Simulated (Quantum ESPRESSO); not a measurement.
**Band extrema and thermoelectric coefficients of GaAs**

Wanted: the gap, valleys, effective masses and constant-relaxation-time transport of GaAs.

Method: DFT PBEsol, scalar-relativistic, plane waves, GBRV ultrasoft pseudopotentials, in Quantum ESPRESSO 7.5.

The experiments to compare with:

For GaAs, zincblende (commercial semi-insulating (001) wafer, relaxed), “Investigation of Radiation Effect on Structural and Optical Properties of GaAs under High-Energy Electron Irradiation” (2022, pmc:9457441) gives, by high-resolution XRD, reciprocal space mapping: lattice constant a (cubic a from (004) reciprocal space maps; peak position was aligned …) 5.653 Å [Peak position aligned to 66.049 deg for all samples, so the value is effectively fixed by …].

For GaAs, zincblende (semi-insulating GaAs(001) reference substrate, 300 K), “Evidence of valence band perturbations in GaAsN/GaAs(001): A combined variable-angle spectroscopic ellipsometry and modulated photoreflectance investigation” (2008, arxiv:0805.2212) gives, by modulated photoreflectance, low-field lineshape fit: band gap (direct gap E0 at Gamma from PR) 1.418 ± 0.005 eV.

Report form: the programs' logs are mostly left out.

## Step 1: Starting point

Symmetry: F-43m, No. 216, cubic system. Conventional cell: a = 5.653 Å, b = 5.653 Å, c = 5.653 Å, α = 90.00°, β = 90.00°, γ = 90.00°. Nearest to Ga lie 4 As at 2.45 Å. Nearest to As lie 4 Ga at 2.45 Å. Farther neighbours are not listed.

## Step 2: A first look on a coarse mesh

A coarse mesh with broad smearing shows cheaply whether there is a gap and how far the cell is from rest. The later settings follow from it.

The input, probe.in:

```
&control
   calculation = 'scf'
   prefix = 'x'
   outdir = './tmp'
   pseudo_dir = './pseudo'
   tprnfor = .true.
   tstress = .true.
   verbosity = 'high'
/
&system
   ibrav = 0
   nat = 2
   ntyp = 2
   ecutwfc = 45.0
   ecutrho = 270.0
   occupations = 'smearing'
   smearing = 'gaussian'
   degauss = 0.01
/
&electrons
   conv_thr = 1.0d-07
   mixing_beta = 0.7
   electron_maxstep = 100
/
ATOMIC_SPECIES
 Ga     69.7230  Ga.upf
 As     74.9216  As.upf
CELL_PARAMETERS angstrom
     0.000000000    2.826500000    2.826500000
     2.826500000    0.000000000    2.826500000
     2.826500000    2.826500000    0.000000000
ATOMIC_POSITIONS crystal
 Ga     0.000000000   0.000000000   0.000000000
 As     0.250000000   0.250000000   0.250000000
K_POINTS automatic
 6 6 6 0 0 0
```

Started as:

```bash
$ OMP_NUM_THREADS=1 mpirun -n 8 pw.x -nk 8 -in probe.in > probe.out
```

The job ended after 2.4 s (8 MPI ranks of AMD EPYC 9B45 (Zen 5), shared host; peak memory 0.08 GiB; 17 s of CPU time).

Numbers from this step:

* free energy: -6190.8551 eV
* energy per atom: -3095.4275 eV
* volume per atom: 22.58 Å³
* pressure: -0.273 GPa
* gap on the ground-state mesh: 0.4503 eV

The cell starts near rest (-0.3 GPa), and the mesh shows a gap of 0.45 eV.

## Step 3: Relaxing the structure

Band edges move by tens of meV for each per cent of volume, so cell and ions are relaxed before anything is read from the bands.

The input, relax.in:

```
&control
   calculation = 'vc-relax'
   prefix = 'x'
   outdir = './tmp'
   pseudo_dir = './pseudo'
   tprnfor = .true.
   tstress = .true.
   forc_conv_thr = 2.0d-05
   etot_conv_thr = 1.0d-07
   nstep = 40
/
&system
   ibrav = 0
   nat = 2
   ntyp = 2
   ecutwfc = 45.0
   ecutrho = 270.0
   occupations = 'fixed'
   nbnd = 14
/
&electrons
   conv_thr = 1.0d-11
   mixing_beta = 0.7
   electron_maxstep = 100
/
&ions
/
&cell
   press_conv_thr = 0.1
/
ATOMIC_SPECIES
 Ga     69.7230  Ga.upf
 As     74.9216  As.upf
CELL_PARAMETERS angstrom
     0.000000000    2.826500000    2.826500000
     2.826500000    0.000000000    2.826500000
     2.826500000    2.826500000    0.000000000
ATOMIC_POSITIONS crystal
 Ga     0.000000000   0.000000000   0.000000000
 As     0.250000000   0.250000000   0.250000000
K_POINTS automatic
 10 10 10 0 0 0
```

Started as:

```bash
$ OMP_NUM_THREADS=1 mpirun -n 8 pw.x -nk 8 -in relax.in > relax.out
```

Wall time 9.4 s (8 MPI ranks); peak memory 0.08 GiB; 74 s of CPU time.

Little changed from the start: no atom moved by 0.005 Å and no cell edge by 0.1 %.

This step gave:

| Item | Value |
| --- | --- |
| free energy | -6190.8809 eV |
| energy per atom | -3095.4404 eV |
| volume per atom | 22.62 Å³ |
| pressure | 0.003000 GPa |
| gap on the ground-state mesh | 0.4419 eV |

## Step 4: Ground state

The self-consistent density of the unstrained cell, on which its band runs build.

The input, scf.in:

```
&control
   calculation = 'scf'
   prefix = 'x'
   outdir = './tmp'
   pseudo_dir = './pseudo'
   tprnfor = .true.
   tstress = .true.
/
&system
   ibrav = 0
   nat = 2
   ntyp = 2
   ecutwfc = 45.0
   ecutrho = 270.0
   occupations = 'fixed'
   nbnd = 14
/
&electrons
   conv_thr = 1.0d-12
   mixing_beta = 0.7
   electron_maxstep = 100
/
ATOMIC_SPECIES
 Ga     69.7230  Ga.upf
 As     74.9216  As.upf
CELL_PARAMETERS angstrom
     0.000000000    2.827987136    2.827987136
     2.827987136    0.000000000    2.827987136
     2.827987136    2.827987136    0.000000000
ATOMIC_POSITIONS crystal
 Ga     0.000000000   0.000000000   0.000000000
 As     0.250000000   0.250000000   0.250000000
K_POINTS automatic
 10 10 10 0 0 0
```

Started as:

```bash
$ OMP_NUM_THREADS=1 mpirun -n 8 pw.x -nk 8 -in scf.in > scf.out
```

Wall time 3.6 s (8 MPI ranks); peak memory 0.08 GiB.

This step gave:

```
pressure : 0.002 GPa
```

At this level the gap is 0.44 eV on the k-mesh of the self-consistent run, which can miss the band edges.

## Step 5: Bands over the whole zone

A mesh of 18×18×18 points at fixed density shows where the extrema lie and feeds the interpolation.

The input, nscf.in:

```
&control
  verbosity = 'high'
   calculation = 'nscf'
   prefix = 'x'
   outdir = './tmp'
   pseudo_dir = './pseudo'
/
&system
  nbnd = 20
   ibrav = 0
   nat = 2
   ntyp = 2
   ecutwfc = 45.0
   ecutrho = 270.0
   occupations = 'fixed'
/
&electrons
  diago_full_acc = .true.
  diago_thr_init = 1.0d-9
   conv_thr = 1.0d-12
   mixing_beta = 0.7
   electron_maxstep = 100
/
ATOMIC_SPECIES
 Ga     69.7230  Ga.upf
 As     74.9216  As.upf
CELL_PARAMETERS angstrom
     0.000000000    2.827987136    2.827987136
     2.827987136    0.000000000    2.827987136
     2.827987136    2.827987136    0.000000000
ATOMIC_POSITIONS crystal
 Ga     0.000000000   0.000000000   0.000000000
 As     0.250000000   0.250000000   0.250000000
K_POINTS automatic
 18 18 18 0 0 0
```

Started as:

```bash
$ OMP_NUM_THREADS=1 mpirun -n 8 pw.x -nk 8 -in nscf.in > nscf.out
```

Wall time 5.7 s (8 MPI ranks); peak memory 0.08 GiB.

Numbers from this step:

| Property | Result |
| --- | --- |
| gap on the band mesh | 0.4419 eV |

## Step 6: Bands along a path

The levels are followed along a path through the zone.

A path through the symmetry points, for the eye.

bands.in, as its differences from nscf.in of step 5:

```diff
@@ -2,3 +2,3 @@
   verbosity = 'high'
-   calculation = 'nscf'
+   calculation = 'bands'
    prefix = 'x'
@@ -33,3 +33,12 @@
  As     0.250000000   0.250000000   0.250000000
-K_POINTS automatic
- 18 18 18 0 0 0
+K_POINTS crystal
+ 50
+   0.000000000  0.000000000  0.000000000 1
+  -0.062500000 -0.062500000  0.000000000 1
+  -0.125000000 -0.125000000  0.000000000 1
+  -0.187500000 -0.187500000  0.000000000 1
+  -0.250000000 -0.250000000  0.000000000 1
+  -0.312500000 -0.312500000  0.000000000 1
+  -0.375000000 -0.375000000  0.000000000 1
+  -0.437500000 -0.437500000  0.000000000 1
+      [... 42 more points cut here ...]
```

Started as:

```bash
$ OMP_NUM_THREADS=1 mpirun -n 8 pw.x -nk 8 -in bands.in > bands.out
```

The job ended after 2.8 s (8 MPI ranks; peak memory 0.09 GiB).

The electronic bands at the labelled points (eV, zero at the Fermi or highest occupied level of the dense run; v1 is the highest filled band, c1 the lowest empty one):

```
    point     v3     v2     v1    c1    c2     c3     c4
        Γ   0.00   0.00   0.00  0.44  3.70   3.70   3.70
  halfway  -4.11  -1.70  -1.70  1.90  3.20   6.59   6.59
        X  -6.84  -2.69  -2.69  1.35  1.57  10.15  10.15
  halfway  -6.79  -3.23  -2.58  1.55  2.49   9.16   9.40
        U  -6.66  -3.90  -2.27  1.87  4.57   7.90   8.04
jump to K  -6.66  -3.90  -2.27  1.87  4.57   7.90   8.04
  halfway  -4.58  -2.47  -0.68  2.65  4.68   4.78   5.57
        Γ   0.00   0.00   0.00  0.44  3.70   3.70   3.70
  halfway  -4.17  -0.68  -0.68  1.38  4.57   4.57   5.88
        L  -6.67  -1.14  -1.14  0.93  4.59   4.59   7.61
  halfway  -6.51  -3.26  -1.95  2.98  4.08   6.31   7.63
        W  -6.66  -3.57  -3.38  4.59  4.63   5.36   5.95
  halfway  -6.76  -3.17  -3.07  2.46  2.69   8.10   8.30
        X  -6.84  -2.69  -2.69  1.35  1.57  10.15  10.15
```

The path shows a direct gap of 0.44 eV (valence top at Γ, conduction bottom at Γ).

## Step 7: Search between mesh points

An extremum need not lie on a mesh point. Small steps around each candidate give slope and curvature, and a Newton step moves towards the true extremum.

The input, bands.in:

```
&control
  verbosity = 'high'
   calculation = 'bands'
   prefix = 'x'
   outdir = './tmp'
   pseudo_dir = './pseudo'
/
&system
  nbnd = 20
   ibrav = 0
   nat = 2
   ntyp = 2
   ecutwfc = 45.0
   ecutrho = 270.0
   occupations = 'fixed'
/
&electrons
  diago_full_acc = .true.
  diago_thr_init = 1.0d-9
   conv_thr = 1.0d-12
   mixing_beta = 0.7
   electron_maxstep = 100
/
ATOMIC_SPECIES
 Ga     69.7230  Ga.upf
 As     74.9216  As.upf
CELL_PARAMETERS angstrom
     0.000000000    2.827987136    2.827987136
     2.827987136    0.000000000    2.827987136
     2.827987136    2.827987136    0.000000000
ATOMIC_POSITIONS crystal
 Ga     0.000000000   0.000000000   0.000000000
 As     0.250000000   0.250000000   0.250000000
K_POINTS crystal
 19
   0.000000000  0.444444444  0.444444444 1
   0.000000000  0.468500706  0.468500706 1
   0.024056261  0.444444444  0.468500706 1
   0.024056261  0.468500706  0.444444444 1
   0.017010345  0.461454790  0.478465135 1
  -0.017010345  0.461454790  0.444444444 1
   0.017010345  0.478465135  0.461454790 1
  -0.017010345  0.444444444  0.461454790 1
   0.034020691  0.461454790  0.461454790 1
   0.000000000  0.427434099  0.461454790 1
   0.000000000  0.420388183  0.420388183 1
  -0.024056261  0.444444444  0.420388183 1
  -0.024056261  0.420388183  0.444444444 1
  -0.017010345  0.427434099  0.410423754 1
   0.017010345  0.427434099  0.444444444 1
  -0.017010345  0.410423754  0.427434099 1
   0.017010345  0.444444444  0.427434099 1
  -0.034020691  0.427434099  0.427434099 1
   0.000000000  0.461454790  0.427434099 1
```

Wall time 2.2 s (8 MPI ranks); peak memory 0.09 GiB; 16 s of CPU time.

## Step 8: Locating the extrema

The input, bands.in:

```
&control
  verbosity = 'high'
   calculation = 'bands'
   prefix = 'x'
   outdir = './tmp'
   pseudo_dir = './pseudo'
/
&system
  nbnd = 20
   ibrav = 0
   nat = 2
   ntyp = 2
   ecutwfc = 45.0
   ecutrho = 270.0
   occupations = 'fixed'
/
&electrons
  diago_full_acc = .true.
  diago_thr_init = 1.0d-9
   conv_thr = 1.0d-12
   mixing_beta = 0.7
   electron_maxstep = 100
/
ATOMIC_SPECIES
 Ga     69.7230  Ga.upf
 As     74.9216  As.upf
CELL_PARAMETERS angstrom
     0.000000000    2.827987136    2.827987136
     2.827987136    0.000000000    2.827987136
     2.827987136    2.827987136    0.000000000
ATOMIC_POSITIONS crystal
 Ga     0.000000000   0.000000000   0.000000000
 As     0.250000000   0.250000000   0.250000000
K_POINTS crystal
 19
   0.000000000  0.431437100  0.431437100 1
   0.000000000  0.439455853  0.439455853 1
   0.008018754  0.431437100  0.439455853 1
   0.008018754  0.439455853  0.431437100 1
   0.005670115  0.437107215  0.442777330 1
  -0.005670115  0.437107215  0.431437100 1
   0.005670115  0.442777330  0.437107215 1
  -0.005670115  0.431437100  0.437107215 1
   0.011340230  0.437107215  0.437107215 1
   0.000000000  0.425766985  0.437107215 1
   0.000000000  0.423418346  0.423418346 1
  -0.008018754  0.431437100  0.423418346 1
  -0.008018754  0.423418346  0.431437100 1
  -0.005670115  0.425766985  0.420096869 1
   0.005670115  0.425766985  0.431437100 1
  -0.005670115  0.420096869  0.425766985 1
   0.005670115  0.431437100  0.425766985 1
  -0.011340230  0.425766985  0.425766985 1
   0.000000000  0.437107215  0.425766985 1
```

Elapsed: 2.3 s, on 8 MPI ranks; peak memory 0.09 GiB.

## Step 9: Effective masses

The curvature is taken from levels at small steps around each extremum, in 13 directions and at two step lengths.

The input, bands.in:

```
&control
  verbosity = 'high'
   calculation = 'bands'
   prefix = 'x'
   outdir = './tmp'
   pseudo_dir = './pseudo'
/
&system
  nbnd = 20
   ibrav = 0
   nat = 2
   ntyp = 2
   ecutwfc = 45.0
   ecutrho = 270.0
   occupations = 'fixed'
/
&electrons
  diago_full_acc = .true.
  diago_thr_init = 1.0d-9
   conv_thr = 1.0d-12
   mixing_beta = 0.7
   electron_maxstep = 100
/
ATOMIC_SPECIES
 Ga     69.7230  Ga.upf
 As     74.9216  As.upf
CELL_PARAMETERS angstrom
     0.000000000    2.827987136    2.827987136
     2.827987136    0.000000000    2.827987136
     2.827987136    2.827987136    0.000000000
ATOMIC_POSITIONS crystal
 Ga     0.000000000   0.000000000   0.000000000
 As     0.250000000   0.250000000   0.250000000
K_POINTS crystal
 212
   0.000000000  0.000000000  0.000000000 1
   0.000000000  0.003600705  0.003600705 1
   0.003600705  0.000000000  0.003600705 1
   0.003600705  0.003600705  0.000000000 1
   0.002546083  0.002546083  0.005092166 1
  -0.002546083  0.002546083  0.000000000 1
   0.002546083  0.005092166  0.002546083 1
  -0.002546083  0.000000000  0.002546083 1
      [... 204 more points cut here ...]
```

Wall time 7 s (8 MPI ranks); peak memory 0.09 GiB; 54 s of CPU time.

This step gave:

```
gap                             : 0.4419 eV
least direct gap at the extrema : 0.4419 eV
```

Principal masses from central differences at 0.008 and 0.03 1/Å; none where several bands meet, where no mass tensor could be fitted or where the gap at the point is too small for a parabola; 0.04 and 0.08 1/Å away from Γ, extrapolated to zero step, since the plane-wave count jumps with k. Band extrema:

```
      band     point  k1      k2      k3  valleys in the zone  degeneracy  E - E_VBM (eV)  direct gap there (eV)  m1 (m_e)  m2 (m_e)  m3 (m_e)  DOS mass of one valley (m_e)  conductivity mass (m_e)  non-parabolicity (1/eV)
conduction         Γ   0       0       0                    1           1          0.4419                 0.4419    0.0262    0.0262    0.0262                        0.0262                   0.0262                      2.2
conduction         L   0       0    -0.5                    4           1          0.9245                  2.069    0.0991    0.0991      1.67                         0.254                    0.144                     0.35
conduction  Γ-X 0.86   0  0.4301  0.4301                    6           1           1.311                   3.92     0.213     0.213      1.11                          0.37                    0.292                        -
   valence         Γ   0       0       0                    1           3               0                 0.4419         -         -         -                             -                        -                        -
```

Cartesian directions of the cell. Directional masses, by row:

```
      band     point  branch from the edge  offset from the edge (eV)  m along 100 (m_e)  m along 010 (m_e)  m along 001 (m_e)  m along 110 (m_e)  m along 101 (m_e)  m along 011 (m_e)  m along 111 (m_e)
conduction         Γ                     1                          0             0.0261             0.0261             0.0261             0.0262             0.0262             0.0262             0.0262
conduction         L                     1                          0              0.144              0.144              0.144              0.266             0.0992             0.0992              0.111
conduction  Γ-X 0.86                     1                          0               1.12              0.213              0.213              0.358              0.358              0.214              0.292
   valence         Γ                     1                          0               0.34               0.34               0.34               2.45               2.45               2.45                0.8
   valence         Γ                     2                          0               0.34               0.34               0.34               0.34               0.34               0.34                0.8
   valence         Γ                     3                          0              0.026              0.026              0.026             0.0245             0.0245             0.0245              0.024
```

The band alignment (eV, zero at the valence-band maximum):

```
                     energy (eV)
       conduction Γ         0.44
       conduction L         0.93
conduction Γ-X 0.86         1.31
          valence Γ         0.00
          valence Γ         0.00
          valence Γ         0.00
```

The refined gap is 0.442 eV, within a few meV of the value on the ground-state mesh. The valence top is threefold here, which spin–orbit coupling would split.

(Continued in part 2 of 2.)

[Launcher and loader lines and one remark on files are left out of these logs.]

[Logs are printed without paths, hosts, clocks, repeated set-up lines and the standing remarks that a program may print on its own settings, such as how far it seeks lower states.]

[Hosts, paths, dates, database ids (printed as entryN), source tags and the programs' standing remarks are cut or masked in the printed files.]
